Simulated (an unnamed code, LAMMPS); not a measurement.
## Relaxing water on Al(100), from a frame at 300 K (96 atoms)

Aim: bring water on Al(100), from a frame at 300 K (96 atoms) to a nearby minimum of the energy and see what moves.

Method: Kohn-Sham DFT, PBE+D4, PAW (set soft_2), plane waves, in the unnamed code.

**1. Set-up**

The cell holds 96 atoms: 36 Al, 20 O and 40 H. Cell: a = 8.591 Å, b = 8.591 Å, c = 16.805 Å, α = 90.0°, β = 90.0°, γ = 90.0°. It derives from Al (Al(100), 4 layers of 3 x 3 atoms, a = 4.05 A). 20 H2O placed at random, at 0.997 g/cm³, on a fixed slab of Al(100), 4 layers of 3 x 3 atoms, a = 4.05 Å, filling the gap to the slab's periodic image; overlaps pushed apart, then 10 ps at 400 K with 12-6 metals of Heinz, Vaia, Farmer and Naik (J. Phys. Chem. C 112, 17281 (2008)); SPC/E water (Berendsen, Grigera and Straatsma, J. Phys. Chem. 91, 6269 (1987)). Snapshot after 20 ps at 300 K and fixed volume. Regions: solid, 36 atoms (36 Al); liquid, 60 atoms (20 O and 40 H).

Limits known from the start: The network of contacts between molecules at the start is that of the classical potential that made the cell.

**2. Making the structure**

A classical potential makes the cell.

This step: classical MD, 12-6 metals of Heinz, Vaia, Farmer and Naik (J. Phys. Chem. C 112, 17281 (2008)); SPC/E water (Berendsen, Grigera and Straatsma, J. Phys. Chem. 91, 6269 (1987)) (LAMMPS 22 Jul 2025 - Update 4).

in.lmp

```
# water on Al(100)
units real
atom_style full
boundary p p p
bond_style harmonic
angle_style harmonic
dihedral_style opls
improper_style harmonic
special_bonds lj 0 0 0.5 coul 0 0 0.75
read_data data.lmp
group solid id <= 36
group liq subtract all solid
fix hold solid setforce 0 0 0
neigh_modify exclude group solid solid
neigh_modify delay 0 every 1 check yes one 4000
comm_modify cutoff 12.0
timestep 0.5
thermo_style custom step time temp pe press density
compute tl liq temp
thermo_modify temp tl
thermo_modify norm yes
# push overlapping molecules apart
pair_style soft 2.6
pair_coeff * * 0.0
variable a equal ramp(1,60)
fix ad all adapt 1 pair soft a * * v_a
velocity liq create 400 846720 mom yes dist gaussian
fix lim liq nve/limit 0.03
fix lan liq langevin 400 400 50 846721 zero yes
thermo 1000
run 3000 post no
unfix ad
pair_style lj/cut/coul/long 7.7
pair_modify mix arithmetic
# [... 22 lines left out ...]
compute msd liq msd com yes
thermo 5000
fix md liq nvt temp 300 300 100
run 20000 post no
print "== T300: mean square displacement over the hold $(c_msd[4]:%.2f) A^2"
unfix md
uncompute msd
write_dump all custom T300.dump id type xs ys zs modify sort id
```

Run with:

```
$ lmp -in in.lmp -log none -nocite
```

Numbers of over 12 decimals in the logs are rounded to 6 here.

What it wrote:

```text
LAMMPS (22 Jul 2025 - Update 4)
Reading data file ...
  orthogonal box = (0 0 0) to (8.59135 8.59135 16.8051)
  96 atoms
  orthogonal box = (0 0 0) to (8.59135 8.59135 16.8051)
  40 bonds
  20 angles
WARNING: Temperature for thermo pressure is not for group all
   Step          Time           Temp          PotEng         Press         Density
         0   0              400            0.19666877     5243.6954      1.7826661
      1000   500            354.8874       0.61083711     19721.824      1.7826661
      2000   1000           448.67071      0.36382626     12918.309      1.7826661
      3000   1500           370.67634      0.46658916     22200.432      1.7826661
PPPM initialization ...
  G vector (1/distance) = 0.34089714
  grid = 6 6 10
  estimated relative force accuracy = 6.4793546e-05
WARNING: Neighbor exclusions used with KSpace solver may give inconsistent Coulombic energies
   Step          Time           Temp          PotEng         Press         Density
      3000   1500           370.67634     -0.13717313     22800.254      1.7826661
      3100   1550           370.67634     -2.8496071     -5812.0416      1.7826661
[... 12 lines left out ...]
      1000   500            363.90696     -2.431918      -12374.441      1.7826661
      2000   1000           406.02738     -2.3480292      1173.041       1.7826661
WARNING: Neighbor exclusions used with KSpace solver may give inconsistent Coulombic energies
   Step          Time           Temp          PotEng         Press         Density
      2000   1000           614.24654     -2.6646132      228.0699       1.7826661
[... 5 lines left out ...]
WARNING: Neighbor exclusions used with KSpace solver may give inconsistent Coulombic energies
   Step          Time           Temp          PotEng         Press         Density
[... 4 lines left out ...]
WARNING: Neighbor exclusions used with KSpace solver may give inconsistent Coulombic energies
   Step          Time           Temp          PotEng         Press         Density
[... 2 lines left out ...]
     25000   24000          235.84193     -2.9593811     -2050.7188      1.7826661
     30000   29000          313.45607     -2.9398226     -1832.2789      1.7826661
     35000   34000          285.88525     -2.9342243     -815.52668      1.7826661
     37000   36000          302.14439     -2.8910213     -2515.7709      1.7826661
== T300: mean square displacement over the hold 8.12 A^2
```

The input also reads data.lmp (atoms, bonds and types; not printed here).

**3. Single point at the start**

A single point comes first, to see the forces before anything moves.

input.yaml

```yaml
crystal:
  lattice:
    - [8.59135, 0.0, 0.0]
    - [0.0, 8.59135, 0.0]
    - [0.0, 0.0, 16.8051]
  atoms:
    - { symbol: Al, position: [0.16667, 0.16667, 0.0] }
    - { symbol: Al, position: [0.5, 0.16667, 0.0] }
    - { symbol: Al, position: [0.83334, 0.16667, 0.0] }
    - { symbol: Al, position: [0.16667, 0.5, 0.0] }
    - { symbol: Al, position: [0.5, 0.5, 0.0] }
    - { symbol: Al, position: [0.83334, 0.5, 0.0] }
    - { symbol: Al, position: [0.16667, 0.83334, 0.0] }
    - { symbol: Al, position: [0.5, 0.83334, 0.0] }
    - { symbol: Al, position: [0.83334, 0.83334, 0.0] }
    - { symbol: Al, position: [0.0, 0.0, 0.1205] }
    - { symbol: Al, position: [0.33334, 0.0, 0.1205] }
    - { symbol: Al, position: [0.66667, 0.0, 0.1205] }
    - { symbol: Al, position: [0.0, 0.33334, 0.1205] }
    - { symbol: Al, position: [0.33334, 0.33334, 0.1205] }
    - { symbol: Al, position: [0.66667, 0.33334, 0.1205] }
    - { symbol: Al, position: [0.0, 0.66667, 0.1205] }
    - { symbol: Al, position: [0.33334, 0.66667, 0.1205] }
    - { symbol: Al, position: [0.66667, 0.66667, 0.1205] }
    - { symbol: Al, position: [0.16667, 0.16667, 0.241] }
    - { symbol: Al, position: [0.5, 0.16667, 0.241] }
    - { symbol: Al, position: [0.83334, 0.16667, 0.241] }
    - { symbol: Al, position: [0.16667, 0.5, 0.241] }
    - { symbol: Al, position: [0.5, 0.5, 0.241] }
    - { symbol: Al, position: [0.83334, 0.5, 0.241] }
    - { symbol: Al, position: [0.16667, 0.83334, 0.241] }
    - { symbol: Al, position: [0.5, 0.83334, 0.241] }
    - { symbol: Al, position: [0.83334, 0.83334, 0.241] }
    - { symbol: Al, position: [0.0, 0.0, 0.3615] }
    - { symbol: Al, position: [0.33334, 0.0, 0.3615] }
    - { symbol: Al, position: [0.66667, 0.0, 0.3615] }
    - { symbol: Al, position: [0.0, 0.33334, 0.3615] }
    - { symbol: Al, position: [0.33334, 0.33334, 0.3615] }
    - { symbol: Al, position: [0.66667, 0.33334, 0.3615] }
    - { symbol: Al, position: [0.0, 0.66667, 0.3615] }
    - { symbol: Al, position: [0.33334, 0.66667, 0.3615] }
    - { symbol: Al, position: [0.66667, 0.66667, 0.3615] }
    - { symbol: O, position: [0.80206, 0.80318, 0.49996] }
    - { symbol: H, position: [0.83154, 0.90407, 0.52551] }
    - { symbol: H, position: [0.68946, 0.80587, 0.48495] }
    - { symbol: O, position: [0.38507, 0.68798, 0.79415] }
    - { symbol: H, position: [0.33779, 0.62894, 0.74892] }
    - { symbol: H, position: [0.501, 0.68718, 0.78885] }
    - { symbol: O, position: [0.04777, 0.71456, 0.84128] }
    - { symbol: H, position: [0.16193, 0.69186, 0.84056] }
    - { symbol: H, position: [0.03112, 0.82976, 0.84128] }
    - { symbol: O, position: [0.31899, 0.34281, 0.85251] }
    - { symbol: H, position: [0.42109, 0.39205, 0.83899] }
    - { symbol: H, position: [0.33765, 0.24154, 0.88025] }
    - { symbol: O, position: [0.17772, 0.16536, 0.545] }
    - { symbol: H, position: [0.14103, 0.0605, 0.52724] }
    - { symbol: H, position: [0.11776, 0.19818, 0.59317] }
    - { symbol: O, position: [0.12586, 0.78336, 0.51774] }
    - { symbol: H, position: [0.01097, 0.79197, 0.50926] }
    - { symbol: H, position: [0.16029, 0.67452, 0.50613] }
    - { symbol: O, position: [0.36061, 0.9777, 0.86863] }
    - { symbol: H, position: [0.46967, 0.01802, 0.86594] }
    - { symbol: H, position: [0.35564, 0.87263, 0.84315] }
    - { symbol: O, position: [0.00554, 0.38803, 0.81662] }
    - { symbol: H, position: [0.03249, 0.50104, 0.813] }
    - { symbol: H, position: [0.08832, 0.33208, 0.84715] }
    - { symbol: O, position: [0.2074, 0.47427, 0.5065] }
    - { symbol: H, position: [0.19158, 0.36216, 0.5203] }
    - { symbol: H, position: [0.31286, 0.4883, 0.48235] }
    - { symbol: O, position: [0.54608, 0.50474, 0.51019] }
    - { symbol: H, position: [0.53044, 0.62008, 0.51036] }
    - { symbol: H, position: [0.65872, 0.48082, 0.51887] }
    - { symbol: O, position: [0.50052, 0.16426, 0.51486] }
    - { symbol: H, position: [0.39019, 0.17724, 0.53263] }
    - { symbol: H, position: [0.5409, 0.26596, 0.49456] }
    - { symbol: O, position: [0.01397, 0.33831, 0.64735] }
    - { symbol: H, position: [0.02266, 0.36852, 0.70464] }
    - { symbol: H, position: [0.90664, 0.36194, 0.62775] }
    - { symbol: O, position: [0.03109, 0.03273, 0.84145] }
    - { symbol: H, position: [0.03285, 0.11393, 0.79882] }
    - { symbol: H, position: [0.13895, 0.01654, 0.86224] }
    - { symbol: O, position: [0.8679, 0.4847, 0.50876] }
    - { symbol: H, position: [0.96834, 0.4519, 0.4838] }
    - { symbol: H, position: [0.86371, 0.60088, 0.51174] }
    [... 12 atom lines left out ...]
    - { symbol: O, position: [0.23133, 0.60317, 0.66097] }
    - { symbol: H, position: [0.20996, 0.69791, 0.62817] }
    - { symbol: H, position: [0.16773, 0.51419, 0.64061] }
    - { symbol: O, position: [0.83403, 0.13037, 0.50273] }
    - { symbol: H, position: [0.74621, 0.13451, 0.54173] }
    - { symbol: H, position: [0.82488, 0.21928, 0.46462] }
kpoints:
  mp_grid: { grid: [2, 2, 1] }
hamiltonian:
  xc: pbe
  dispersion: d4
scf:
  occupations: { method: fermi_dirac, width: 0.025 }
output:
  forces: true
  stress: true
  populations: true
  dos:
    method: { smearing: { sigma: 0.15 } }
    de: 0.1
    projected:
      site_lists:
        Al: [Al]
        H: [H]
        O: [O]
        solid: [0, 1, 2, 3, 4, 5, 6, 7, 8, 9, 10, 11, 12, 13, 14, 15, 16, 17, 18, 19, 20, 21, 22, 23, 24, 25, 26, 27, 28, 29, 30, 31, 32, 33, 34, 35]
        liquid: [36, 37, 38, 39, 40, 41, 42, 43, 44, 45, 46, 47, 48, 49, 50, 51, 52, 53, 54, 55, 56, 57, 58, 59, 60, 61, 62, 63, 64, 65, 66, 67, 68, 69, 70, 71, 72, 73, 74, 75, 76, 77, 78, 79, 80, 81, 82, 83, 84, 85, 86, 87, 88, 89, 90, 91, 92, 93, 94, 95]
  eigenvalues: true
```

Run with:

```
$ dft run input.yaml --threads 4 --pin off --max-ram 8192MiB --backend cpu --events-out ev --progress --plain --runs-dir out
```

What it wrote:

```text
Engine: dft, aarch64-unknown-linux-gnu
Pseudopotentials: kind: paw
Pseudopotential: Al, paw, valence charge 3, recommended cutoff 420 eV (normal), Al.paw
Pseudopotential: O, paw, valence charge 6, recommended cutoff 420 eV (normal), O.paw
Pseudopotential: H, paw, valence charge 1, recommended cutoff 420 eV (normal), H.paw
[... 5 lines on functional and potentials left out ...]
Crystal: 96 atoms, lattice volume = 1240.406 Å³
Basis set: ecut = 420 eV, 24257 PW (Γ), exchange–correlation on 120×120×240 points (8 copies of the dense FFT grid, shifted against one another)
Bands: 230, of which v1, the nominal top of the filled ones, is band 134 counted from 1 (133 counted from 0)
Symmetry: 1 space group operations
Space group: P1 (ITA 1), of the structure as read, at distance tolerance 1.1e-4 Å
k-points: 4
[... 7 lines on functional and potentials left out ...]
Initial density: superposition of atomic densities (neutral atoms: chi_scale 0, normalization atom), corrected by the library's trained network
Initial wavefunctions: pseudopotential atomic-orbital guess
Functional: x = pbe(κ = 0.804, μ = 0.219515), c = pbe(β = 0.066725)
SCF iter   1: F=—  HF=-31339.568967 eV  |F-HF|=—  |Δ(HF+E_count)|=         —  Δρ=3.36e-3  dr2=6.06e-1  ethr=1.77e-3  ⟨swp⟩=6.0  Hψ=4373  notcnv=0  defer=215
preconditioner: auto → LDOS  [metal: Δε(μ)=0.033 eV  Ē_g=9.724 eV  σ=0.025 eV  W_gap=0.32  n_scr=194 (ndim 8)  ℏωp=15.9 eV  f_vac=0.123  D(μ)=15.52/eV (n_scr^D=60)  β→1.0]
SCF iter   2: F=—  HF=-31339.474461 eV  |F-HF|=—  |Δ(HF+E_count)|=   9.45e-2  Δρ=2.73e-3  dr2=1.96e-1  ethr=2.26e-4  ⟨swp⟩=3.0  Hψ=1557  notcnv=0  defer=340
SCF iter   3: F=—  HF=-31339.439449 eV  |F-HF|=—  |Δ(HF+E_count)|=   3.50e-2  Δρ=8.98e-4  dr2=2.04e-2  ethr=7.33e-5  ⟨swp⟩=2.0  Hψ=1084  notcnv=0  defer=340
SCF iter   4: F=—  HF=-31339.435863 eV  |F-HF|=—  |Δ(HF+E_count)|=   3.59e-3  Δρ=5.96e-4  dr2=5.20e-3  ethr=7.61e-6  ⟨swp⟩=2.0  Hψ=1355  notcnv=0  defer=340
SCF iter   5: F=—  HF=-31339.434862 eV  |F-HF|=—  |Δ(HF+E_count)|=   1.00e-3  Δρ=2.05e-4  dr2=7.29e-4  ethr=1.94e-6  ⟨swp⟩=2.2  Hψ=1185  notcnv=0  defer=340
SCF iter   6: F=—  HF=-31339.434775 eV  |F-HF|=—  |Δ(HF+E_count)|=   8.72e-5  Δρ=6.41e-5  dr2=7.72e-5  ethr=2.72e-7  ⟨swp⟩=2.0  Hψ=1048  notcnv=0  defer=340
SCF iter   7: F=—  HF=-31339.436167 eV  |F-HF|=—  |Δ(HF+E_count)|=   1.39e-3  Δρ=3.16e-5  dr2=1.33e-5  ethr=2.88e-8  ⟨swp⟩=2.0  Hψ=1100  notcnv=0  defer=340
SCF iter   8: F=—  HF=-31339.436167 eV  |F-HF|=—  |Δ(HF+E_count)|=   4.57e-7  Δρ=1.12e-5  dr2=1.63e-6  ethr=4.95e-9  ⟨swp⟩=2.0  Hψ=1096  notcnv=0  defer=340
SCF iter   9: F=—  HF=-31339.436167 eV  |F-HF|=—  |Δ(HF+E_count)|=   8.11e-8  Δρ=4.45e-6  dr2=3.43e-7  ethr=6.06e-10  ⟨swp⟩=2.2  Hψ=1094  notcnv=0  defer=340
SCF iter  10: F=-31339.436167 eV  HF=-31339.436167 eV  |F-HF|=5.66e-8  |Δ(HF+E_count)|=   4.45e-9  Δρ=1.92e-6  dr2=8.24e-8  ethr=3.73e-11  ⟨swp⟩=20.0  Hψ=6792  notcnv=0
SCF 1 converged in 10 iterations: F = -31339.436167 eV  dr2 = 8.24e-8
  greatest PAW one-centre occupation: 0.868 electrons in one spin orbital (limit 2), on the O atom at site 93 (counted from 0), in its partial waves of l = 0
SCF converged after 10 iterations
Free energy (F): -31339.436167 eV
Harris-Foulkes:  -31339.436167 eV  (|F-HF|=5.66e-8)
Internal energy: -31339.402319 eV  (E = F + TS)
E sigma→0 (E₀):  -31339.419243 eV
Entropy (-TS):   -0.033848 eV (-0.353 meV/atom)
Fermi energy:    4.299771 eV
--- Per-component energies (eV) ---
  E_band       = -1043.382062
  E_kinetic    = 4827.506966
  E_local      = -14848.492668  (includes V_loc(G=0)·N_el)
  E_nonlocal   = 1413.534671
  E_hartree    = 5893.773411
  E_xc         = -3228.979802
  E_vxc        = -3340.129836  (∫ρ·V_xc dr)
  E_paw        = -20015.854965  (= ΣΔE_a)
  E_vpaw       = -883.350703  (= ΣTr[D̂ρ^β])
  E_aug_tail   = 0.003522  (compensation charges beyond the density's cutoff)
  E_ewald      = -5368.111226
  E_disp       = -12.782228  (pairwise vdW)
  E_smearing   = -0.033848  (= −TS)
  E_closure    = 0.000000  (closes the sum)
  Σ components = -31339.436167   (vs F -31339.436167, Δ=0.00e0)
--- Forces (eV/Å), atoms counted from 1 ---
  atom   1  Al    -0.13625782     0.11050740     0.89952631
  atom   2  Al     0.05221950     0.15646765     1.17862256
  atom   3  Al     0.18179007     0.02537591     0.78332051
  atom   4  Al    -0.01270079    -0.04448140     0.49794487
  atom   5  Al     0.07318394     0.23054145     0.50402111
  atom   6  Al     0.04129719    -0.06926171     0.68965778
  atom   7  Al    -0.03048483    -0.20503671     0.87339060
  atom   8  Al    -0.08730494    -0.26931807     0.71003897
  atom   9  Al     0.03509984     0.10445498     0.84268388
  atom  10  Al    -0.04948137     0.05960782    -0.15108513
  atom  11  Al     0.00839873    -0.02654691    -0.21168710
  atom  12  Al     0.03851376     0.01673251    -0.18585422
  atom  13  Al     0.01382638    -0.04266694    -0.17604724
  atom  14  Al    -0.02935765    -0.00467500    -0.19022533
[...]
atom  95  H      0.42727116     0.37947603    -0.86962136
  atom  96  H     -0.17986484    -0.25040378     0.25424158
  max |Σ_I F_I| component: 1.13e-3 eV/Å
--- Stress (GPa, compression-positive) ---
       -2.924619      -0.297083       0.016266
       -0.297083      -2.843464       0.265994
        0.016266       0.265994       1.901419
  P = ⅓ Tr σ = -1.2889 GPa (-12.889 kbar)
--- Band table (eV) ---
  k-point 0: bands = ["-18.6582", "-18.5463", "-18.2811", "-18.2480", [... 214 levels ...], "10.8412", "10.9525", "11.0270", "11.0943", "11.1437", "11.1976", "11.2795", "11.3399", "11.3930", "11.4215", "11.5290", "11.5556"]
[...]
--- Löwdin populations: 96 sites ---
  site symbol       q [e]
     0     Al      3.0308
     1     Al      3.0072
     2     Al      2.9924
[...]
95      H      0.6568
  spilling = 0.011421 (of n_electrons = 268.000000)
```

Wall time 50 s (4 threads of Arm Neoverse V1, shared host); peak memory 5 GiB.

The column dr2 measures how far the density is from self-consistency, as an energy; F and HF (Harris–Foulkes) agree once it is small.

The run gave:

| Quantity | Value |
| --- | --- |
| free energy | -31339.4362 eV |
| free energy per atom | -326.4525 eV/atom |
| SCF cycles | 10 |
| pressure | -1.289 GPa |
| r.m.s. force component | 0.4829 eV/Å |
| longest force | 1.606 eV/Å |
| Fermi energy | 4.3 eV |
| levels partly filled by over 2 per cent | 6 |
| spilling of the projection | 0.01142 |

The r.m.s. force component of 0.48 eV/Å and the pressure of -1.3 GPa set the starting point.

Length of the force by element:

```csv
element,coordination,atoms,mean length of the force (eV/Å),spread,least,most
Al,all,36,0.546,0.389,0.145,1.28
H,all,40,0.942,0.231,0.400,1.32
O,all,20,0.761,0.297,0.267,1.61
```

(Part 1 of 4 ends here.)

[Logs are printed without paths, hosts, clocks, repeated set-up lines and the standing remarks that a program may print on its own settings, such as how far it seeks lower states.]

[Hosts, paths, dates, database ids (printed as entryN), source tags and the programs' standing remarks are cut or masked in the printed files.]
